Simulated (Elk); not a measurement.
# Magnetic state of TiAg from several starts, part 2 of 3

A self-consistent run ends on one state, which hangs on the start. Several orders of TiAg are started in Elk and their energies compared.

Elk 11.2.3 (patched build); PBEsol; all-electron APW+lo, Dirac cores, scalar-relativistic bands.

So far, largest spin moment in the muffin-tin sphere (μB): step 2 (order 1, typed as ferro +) 0.437.

## 3. Run 2 (antiferro q=(0,0,1/2) +-)

Reversing part of the moments tests the sign of the couplings between them.

This order needs a doubled cell of 4 atoms. Its mesh is chosen so that both cells sample the same points.

elk.in reads:

```
tasks
  0

xctype
  22

rgkmax
  7.0

nempty
  12

swidth
  0.003

reducebf
  0.5

epsengy
  1e-05

maxscl
  100

lmaxi
  2

spinpol
  .true.

sppath
  './'

avec
  5.48398521366 0.00000000000 0.00000000000
  0.00000000000 5.48398521366 0.00000000000
  0.00000000000 0.00000000000 15.40882682020

atoms
  2
  'Ti.in'
  2
  0.5000000000 0.5000000000 0.2500000000   0.000000 0.000000 -0.030000
  0.5000000000 0.5000000000 0.7500000000   0.000000 0.000000 0.030000
  'Ag.in'
  2
  0.0000000000 0.0000000000 0.0000000000   0.000000 0.000000 0.000000
  0.0000000000 0.0000000000 0.5000000000   0.000000 0.000000 0.000000

ngridk
  8 8 4
```

The run is started by

```bash
$ OMP_NUM_THREADS=4 elk
```

Numbers of over 12 decimals in the logs are rounded to 6 here.

Output:

```text
┌─────────────────────────┐
│ Elk code version 11.2.3 │
└─────────────────────────┘

All units are atomic (Hartree, Bohr, etc.)

┌─────────────────────────────────────────────────┐
│ Ground-state run starting from atomic densities │
└─────────────────────────────────────────────────┘

Lattice vectors :
   5.483985214       0.000000000       0.000000000
   0.000000000       5.483985214       0.000000000
   0.000000000       0.000000000       15.40882682

Species : 1 (Ti)
 parameters loaded from : Ti.in
 name : titanium
 nuclear charge    :   -22.00000000
 electronic charge :    22.00000000
 atomic mass :    87256.20317
 muffin-tin radius :    2.400000000
 number of radial points in muffin-tin :    993
 inner part over the whole radius :   0.9985722337E-02
 number on inner part of muffin-tin    :    699
 approximate nuclear radius :   0.6805665174E-04
 number of mesh points to nuclear radius :    325
 atomic positions (lattice), magnetic fields (Cartesian) :
  1 :   0.00000000  0.00000000  0.00000000    0.00000000  0.00000000 -0.03000000
  2 :   0.00000000  0.00000000  0.50000000    0.00000000  0.00000000  0.03000000

Species : 2 (Ag)
 parameters loaded from : Ag.in
 name : silver
 nuclear charge    :   -47.00000000
 electronic charge :    47.00000000
 atomic mass :    196631.6998
 muffin-tin radius :    2.600000000
 number of radial points in muffin-tin :   1193
 inner part over the whole radius :   0.9869554211E-02
 number on inner part of muffin-tin    :    849
 approximate nuclear radius :   0.8648227117E-04
 number of mesh points to nuclear radius :    425
 atomic positions (lattice), magnetic fields (Cartesian) :
  1 :   0.50000000  0.50000000 -0.25000000    0.00000000  0.00000000  0.00000000
  2 :   0.50000000  0.50000000  0.25000000    0.00000000  0.00000000  0.00000000

Total number of atoms per unit cell :    4
Total muffin-tin volume :    263.0560249
 ratio of muffin-tin to unit cell volume :   0.5676571711

Spin treatment :
 spin-polarised
 global magnetic field (Cartesian) :    0.000000000       0.000000000       0.000000000
 collinear magnetisation in z-direction

Number of Bravais lattice symmetries :   16
Number of crystal symmetries         :   32
Crystal has inversion symmetry
Real symmetric eigensolver will be used

k-point grid :      8     8     4
k-point offset :    0.000000000       0.000000000       0.000000000
k-point set is reduced with full crystal symmetry group
Total number of k-points :       45

Muffin-tin radius times maximum |G+k| :    7.000000000
 using average radius
Maximum |G+k| for APW functions       :    2.800000000
Maximum (1/2)|G+k|²                   :    3.920000000
Maximum |G| for potential and density :    12.00000000
Constant for pseudocharge density :    8
 order of it for each species :   15  15
 order of it for pair densities of each species (exact exchange by exxq0 0: 15) :    9  11
Radial integration step length :    1

G-vector grid sizes :     21    21    60
Number of G-vectors :    13551

Maximum angular momentum used for
 APW functions            :    8
 outer part of muffin-tin :    6
 inner part of muffin-tin :    2

Number of empty states         :     48
Total number of valence states :    160
Total number of core states    :     76

Third-order local-orbitals added for an l without core states : T
Total number of local-orbitals :     72

Exchange-correlation functional :     22     0     0
 PBEsol, Phys. Rev. Lett. 100, 136406 (2008)
 gradient requirement :    1
 generalised gradient approximation (GGA)

Smearing type :    3
 Fermi-Dirac
Smearing width :   0.3000000000E-02
Effective electronic temperature (K) :    947.3250744

Mixing type :    3
 Broyden mixing, J. Phys. A: Math. Gen. 17, L317 (1984)

Kohn-Sham potential initialised from atomic data

┌──────────────────────────────┐
│ Self-consistent loop started │
└──────────────────────────────┘

┌─────────────────┐
│ Loop number : 1 │
└─────────────────┘

Energies :
 Fermi                       :     0.172820
 sum of occupied eigenvalues :     -7363.9406205591
 electron kinetic            :      12820.567735483
 core electron kinetic       :      12310.515383578
 Coulomb                     :     -24780.980918908
 Coulomb potential           :     -19733.396607636
 nuclear-nuclear             :     -1501.9436225287
 electron-nuclear            :     -26870.296114508
 Hartree                     :      3591.2588181292
 Madelung                    :     -14914.282615090
 xc potential                :     -451.04135212598
 xc effective B-field        :    -0.39539570702912E-01
 external B-field            :      0.000000
 exchange                    :     -366.92107619439
 correlation                 :     -7.873121
 electron entropic           :    -0.37647024600972E-02
 total energy                :     -12335.211145000
 (external B-field energy excluded from total)

Density of states at Fermi energy :    129.6009847
 (states/Hartree/unit cell)

Estimated indirect band gap :   0.6690706937E-03
 from k-point 6 to k-point 43
Estimated direct band gap   :   0.4342117058E-02
 at k-point 11

Charges :
 core                        :    76.00000000
 valence                     :    62.00000000
 interstitial                :    5.918898902
 muffin-tins (core leakage)
  species : 1 (Ti)
   atom 1                    :    20.67934007     ( -0.2204005671E-06)
   atom 2                    :    20.67934007     ( -0.2204005671E-06)
  species : 2 (Ag)
   atom 1                    :    45.36121048     ( -0.3321877671E-06)
   atom 2                    :    45.36121048     ( -0.3321877671E-06)
 total in muffin-tins        :    132.0811011
 total calculated charge     :    138.0017662
 total charge                :    138.0000000
 error                       :   0.1766176726E-02

Moments :
 interstitial                :  -0.3771562127E-17
 muffin-tins
  species : 1 (Ti)
   atom 1                    :   0.9891659842
   atom 2                    :  -0.9891659842
  species : 2 (Ag)
   atom 1                    :  -0.1673904392E-21
   atom 2                    :  -0.1673904392E-21
 total in muffin-tins        :   0.4440888751E-15
 total moment                :   0.4403173129E-15

[... earlier loops left out ...]

┌──────────────────┐
│ Loop number : 25 │
└──────────────────┘

Energies :
 Fermi                       :     0.270437
 sum of occupied eigenvalues :     -7360.8050900949
 electron kinetic            :      12841.981675715
 core electron kinetic       :      12310.778310541
 Coulomb                     :     -24801.041752811
 Coulomb potential           :     -19708.780338730
 nuclear-nuclear             :     -1501.9436225287
 electron-nuclear            :     -26935.402623683
 Hartree                     :      3636.3044934011
 Madelung                    :     -14946.651583446
 xc potential                :     -493.99415883604
 xc effective B-field        :    -0.12268294732618E-01
 external B-field            :      0.000000
 exchange                    :     -368.35060587749
 correlation                 :     -7.890084
 electron entropic           :    -0.38718975859942E-02
 total energy                :     -12335.304639080
 (external B-field energy excluded from total)

Density of states at Fermi energy :    129.0172010
 (states/Hartree/unit cell)

Estimated indirect band gap :   0.7316717948E-03
 from k-point 5 to k-point 3
Estimated direct band gap   :   0.1293492923E-02
 at k-point 5

Charges :
 core                        :    76.00000000
 valence                     :    62.00000000
 interstitial                :    5.255096066
 muffin-tins (core leakage)
  species : 1 (Ti)
   atom 1                    :    20.24746141     ( -0.2204206790E-06)
   atom 2                    :    20.24746141     ( -0.2204206790E-06)
  species : 2 (Ag)
   atom 1                    :    46.12499056     ( -0.3322784821E-06)
   atom 2                    :    46.12499056     ( -0.3322784821E-06)
 total in muffin-tins        :    132.7449039
 total calculated charge     :    138.0017292
 total charge                :    138.0000000
 error                       :   0.1729178099E-02

Moments :
 interstitial                :   0.2477272255E-16
 muffin-tins
  species : 1 (Ti)
   atom 1                    :   0.4491329236
   atom 2                    :  -0.4491329236
  species : 2 (Ag)
   atom 1                    :   0.9714728509E-22
   atom 2                    :   0.9714728509E-22
 total in muffin-tins        :   0.1942945702E-21
 total moment                :   0.2477291685E-16

┌──────────────────────────────┐
│ Self-consistent loop stopped │
└──────────────────────────────┘

Wrote STATE.OUT
```

The job ended after 4.1 min (4 threads of Arm Neoverse V1, shared host; peak memory 0.52 GiB; 16 min of CPU time).

Spin moment in the muffin-tin sphere by atom:

```tsv
atom	spin moment in the muffin-tin sphere (μB)
Ti1	0.449
Ti2	-0.449
Ag3	0.000
Ag4	0.000
```

Read from the output:

```
density of states at the Fermi level : 4.741 states/eV/cell
moment between the spheres           : 0 μB
magnetization                        : 0 μB
final state                          : antiferromagnetic
```

It lies 1.43 meV a seeded atom under the first start, and its largest moment is 0.449 μB against 0.437 μB.

## 4. Start 3: antiferro q=(1/2,1/2,0) +-

An opposed order shows whether the pairs that it reverses prefer unlike signs.

This order needs a doubled cell of 4 atoms. Its mesh is chosen so that both cells sample the same points.

elk.in reads:

```
tasks
  0

xctype
  22

rgkmax
  7.0

nempty
  12

swidth
  0.003

reducebf
  0.5

epsengy
  1e-05

maxscl
  100

lmaxi
  2

spinpol
  .true.

sppath
  './'

avec
  10.96797042733 0.00000000000 0.00000000000
  5.48398521366 5.48398521366 0.00000000000
  0.00000000000 0.00000000000 7.70441341010

atoms
  2
  'Ti.in'
  2
  0.0000000000 0.5000000000 0.5000000000   0.000000 0.000000 -0.030000
  0.5000000000 0.5000000000 0.5000000000   0.000000 0.000000 0.030000
  'Ag.in'
  2
  0.0000000000 0.0000000000 0.0000000000   0.000000 0.000000 0.000000
  0.5000000000 0.0000000000 0.0000000000   0.000000 0.000000 0.000000

ngridk
  4 8 8
```

The run is started by

```bash
$ OMP_NUM_THREADS=4 elk
```

Output:

```text
Info(gndstate): no moment of its own; a second start begins; STATE.OUT holds the state before
Info(gndstate): the second start gave no lower state; one of another order, or behind a
 stronger field, isn't excluded

--- INFO.OUT ---
┌─────────────────────────┐
│ Elk code version 11.2.3 │
└─────────────────────────┘

All units are atomic (Hartree, Bohr, etc.)

┌─────────────────────────────────────────────────┐
│ Ground-state run starting from atomic densities │
└─────────────────────────────────────────────────┘

Lattice vectors :
[...]
total charge                :    138.0000000
 error                       :   0.7246514259E-03

Moments :
 interstitial                :   0.4104469467E-21
 muffin-tins
  species : 1 (Ti)
   atom 1                    :   0.3832626302E-04
   atom 2                    :  -0.3832626302E-04
  species : 2 (Ag)
   atom 1                    :   0.5115837749E-24
   atom 2                    :   0.5115837749E-24
 total in muffin-tins        :   0.1023167550E-23
 total moment                :   0.4114701143E-21

┌──────────────────────────────┐
│ Self-consistent loop stopped │
└──────────────────────────────┘

Wrote STATE.OUT

[key lines of the parts left out:]
total energy                :     -12335.304372317
```

Wall time 6.4 min (4 threads); peak memory 0.52 GiB; 24 min of CPU time.

The moments died away, and this build then starts once more from a stronger push, within the same count of loops. That gave no lower state.

The spin moment in the muffin-tin sphere vanishes on all atoms.

This step gave:

* final state: non-magnetic

It lies 2.20 meV a seeded atom over the first start.

## 5. Order 4, typed as antiferro q=(1/2,1/2,1/2) +-

Another pattern of signs weighs the neighbour shells otherwise.

This order needs a doubled cell of 4 atoms. Its mesh is chosen so that both cells sample the same points.

Changes to elk.in since step 4:

```diff
@@ -36,3 +36,3 @@
   5.48398521366 5.48398521366 0.00000000000
-  0.00000000000 0.00000000000 7.70441341010
+  5.48398521366 0.00000000000 7.70441341010
 
@@ -42,4 +42,4 @@
   2
-  0.0000000000 0.5000000000 0.5000000000   0.000000 0.000000 -0.030000
-  0.5000000000 0.5000000000 0.5000000000   0.000000 0.000000 0.030000
+  0.7500000000 0.5000000000 0.5000000000   0.000000 0.000000 -0.030000
+  0.2500000000 0.5000000000 0.5000000000   0.000000 0.000000 0.030000
   'Ag.in'
```

The run is started by

```bash
$ OMP_NUM_THREADS=4 elk
```

Output:

```text
Info(gndstate): no moment of its own; a second start begins; STATE.OUT holds the state before
Info(gndstate): the second start gave no lower state; one of another order, or behind a
 stronger field, isn't excluded

--- INFO.OUT ---
┌─────────────────────────┐
│ Elk code version 11.2.3 │
└─────────────────────────┘

All units are atomic (Hartree, Bohr, etc.)

┌─────────────────────────────────────────────────┐
│ Ground-state run starting from atomic densities │
└─────────────────────────────────────────────────┘

Lattice vectors :
[...]
total charge                :    138.0000000
 error                       :   0.1009113316E-02

Moments :
 interstitial                :  -0.1523364713E-20
 muffin-tins
  species : 1 (Ti)
   atom 1                    :  -0.5476481007E-04
   atom 2                    :   0.5476481007E-04
  species : 2 (Ag)
   atom 1                    :  -0.3569889543E-27
   atom 2                    :  -0.3569889543E-27
 total in muffin-tins        :  -0.7139779086E-27
 total moment                :  -0.1523365427E-20

┌──────────────────────────────┐
│ Self-consistent loop stopped │
└──────────────────────────────┘

Wrote STATE.OUT

[key lines of the parts left out:]
total energy                :     -12335.304371019
```

Run time: 5.5 min. Hardware: 4 threads; peak memory 0.52 GiB.

The moments died away, and this build then starts once more from a stronger push, within the same count of loops. That gave no lower state.

Numbers from this step:

- final state: non-magnetic

It lies 2.22 meV a seeded atom over the first start.

## 6. Order 5, typed as no spin polarisation

A run without seeds gives the energy of the state without moments.

elk.in reads:

```
tasks
  0

xctype
  22

rgkmax
  7.0

nempty
  12

swidth
  0.003

epsengy
  1e-05

maxscl
  100

lmaxi
  2

sppath
  './'

avec
  5.48398521366 0.00000000000 0.00000000000
  0.00000000000 5.48398521366 0.00000000000
  0.00000000000 0.00000000000 7.70441341010

atoms
  2
  'Ti.in'
  1
  0.5000000000 0.5000000000 0.5000000000   0.000000 0.000000 0.000000
  'Ag.in'
  1
  0.0000000000 0.0000000000 0.0000000000   0.000000 0.000000 0.000000

ngridk
  8 8 8
```

The run is started by

```bash
$ OMP_NUM_THREADS=4 elk
```

Output:

```text
┌─────────────────────────┐
│ Elk code version 11.2.3 │
└─────────────────────────┘

All units are atomic (Hartree, Bohr, etc.)

┌─────────────────────────────────────────────────┐
│ Ground-state run starting from atomic densities │
└─────────────────────────────────────────────────┘

Lattice vectors :
   5.483985214       0.000000000       0.000000000
   0.000000000       5.483985214       0.000000000
   0.000000000       0.000000000       7.704413410

Species : 1 (Ti)
 muffin-tin radius :    2.400000000
[...]
Charges :
 core                        :    38.00000000
 valence                     :    31.00000000
 interstitial                :    2.627072419
 muffin-tins (core leakage)
  species : 1 (Ti)
   atom 1                    :    20.24920256     ( -0.2204206506E-06)
  species : 2 (Ag)
   atom 1                    :    46.12372502     ( -0.3322787627E-06)
 total in muffin-tins        :    66.37292758
 total calculated charge     :    69.00091789
 total charge                :    69.00000000
 error                       :   0.9178897506E-03

┌──────────────────────────────┐
│ Self-consistent loop stopped │
└──────────────────────────────┘

Wrote STATE.OUT

[key lines of the parts left out:]
total energy                :     -6167.6521787978
```

It took 10 s on 4 threads; peak memory 0.09 GiB; 36 s of CPU time.

This step gave:

| Item | Value |
| --- | --- |
| density of states at the Fermi level | 2.927 states/eV/cell |
| final state | non-magnetic (no spin polarisation) |

It lies 2.40 meV a seeded atom over the first start.

## 7. An attempt with other settings

A slip in the input shows what the program catches and what it lets pass.

elk.in reads:

```
tasks
  0

xctype
  22

rgkmax
  7.0

nempty
  12

swidth
  0.003

reducebf
  0.5

epsengy
  1e-05

maxscl
  100

lmaxi
  2

spinpol
  .true.

sppath
  './'

avec
  5.48398521366 0.00000000000 0.00000000000
  0.00000000000 5.48398521366 0.00000000000
  0.00000000000 0.00000000000 7.70441341010

atoms
  2
  'Ti.in'
  1
  0.5000000000 0.5000000000 0.5000000000   0.000000 0.000000 -0.030000
  'Ag.in'
  1
  0.0000000000 0.0000000000 0.0000000000   0.000000 0.000000 0.000000

ngridk
  0 0 0
```

The run is started by

```bash
$ OMP_NUM_THREADS=4 elk
```

Output:

```text
┌─────────────────────────────────┐
│ Elk code version 11.2.3 started │
└─────────────────────────────────┘

Error(readinput): invalid ngridk : 0 0 0
```

Elapsed: 0.01 s, on 4 threads; peak memory 0.05 GiB.

The input was rejected at the start.

The program's message: “Error(readinput): invalid ngridk : 0 0 0”

The fault put into the input: a mesh of zeros.

Each count of the mesh must be at least 1.

## 8. The states side by side

These are free energies at a smearing of 0.0816 eV, so its entropy term is in the differences. They are divided by the number of seeded atoms, so that cells of unlike size compare. Wavevectors q in the names are fractions of the reciprocal vectors of the first run's cell.

Orders:

```tsv
start	final state	typed order kept	energy over the lowest (meV a seeded atom)	largest sphere moment (μB)	net moment (μB a primitive cell)	DOS at the Fermi level (states/eV a primitive cell)	mesh matched	CPU time (s)
ferro +	ferromagnetic	yes	1.426	0.4373	0.5844	2.429	yes	298.1
antiferro q=(0,0,1/2) +-	antiferromagnetic	yes	0	0.4491	0	2.371	yes	937.4
antiferro q=(1/2,1/2,0) +-	non-magnetic	no	3.63	0	0	2.926	yes	1442
antiferro q=(1/2,1/2,1/2) +-	non-magnetic	no	3.647	5.48e-5	0	2.926	yes	1269
no spin polarisation	non-magnetic	-	3.83	0	0	2.927	yes	36.27
```

[end of part 2 of 3]

[Logs and program files are shortened in this print: banners, set-up blocks, solver, clock and traceback lines can be left out without a mark of their own.]

[Logs are printed without paths, hosts, clocks, repeated set-up lines and the standing remarks that a program may print on its own settings, such as how far it seeks lower states.]

[Hosts, paths, dates, database ids (printed as entryN), source tags and the programs' standing remarks are cut or masked in the printed files.]

[Where a cell is said to come from a database of computed structures, the database is the Materials Project.]
